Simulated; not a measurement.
Computed results, one entry a study.

In2Ag (I4/mcm): relaxation for a chemical potential. The structure is tetragonal, space group I4/mcm (No. 140). Conventional cell: a = 6.895 Å, b = 6.895 Å, c = 5.657 Å, α = 90.00°, β = 90.00°, γ = 90.00°. In has 4 Ag at 2.97 Å and 1 In at 3.02 Å nearest. Nearest to Ag lie 2 Ag at 2.83 Å and 8 In at 2.97 Å. Farther neighbours are not listed. The calculation used plane-wave PAW DFT, r2SCAN; relaxation of a reference phase for chemical potentials; PAW set soft_1, with cutoff 500 eV, 9×9×9 k-mesh, smearing width 0.05 eV, PAW set soft 1. The formation energy from In (body-centred tetragonal) and Ag (fcc) is -0.044 eV/atom, the volume per atom, start and end is 22.39 and 22.41 Å³ and the cell vectors at the end, lengths are 5.637, 5.637, 5.637 Å. It took 1 run, 38 s in all on 4 threads of Intel Xeon Platinum 8488C (Sapphire Rapids), shared host (the runs of this entry). The cell grew by 0.1 % in volume. The energy per atom is on the program's own zero and has a meaning only in differences between runs alike.

```xyz
6
Lattice="-3.4475 3.4475 2.8284 3.4475 -3.4475 2.8284 3.4475 3.4475 -2.8284" Properties=species:S:1:pos:R:3 pbc="T T T"
In    1.0668    2.3807    2.8284
In    1.0668    4.5142    0.0000
In    2.3807   -1.0668    2.8284
In    2.3807    1.0668    0.0000
Ag    0.0000    0.0000    1.4142
Ag    0.0000    0.0000    4.2427
```

[Logs are printed without paths, hosts, clocks, repeated set-up lines and the standing remarks that a program may print on its own settings, such as how far it seeks lower states.]

[Hosts, paths, dates, database ids (printed as entryN), source tags and the programs' standing remarks are cut or masked in the printed files.]
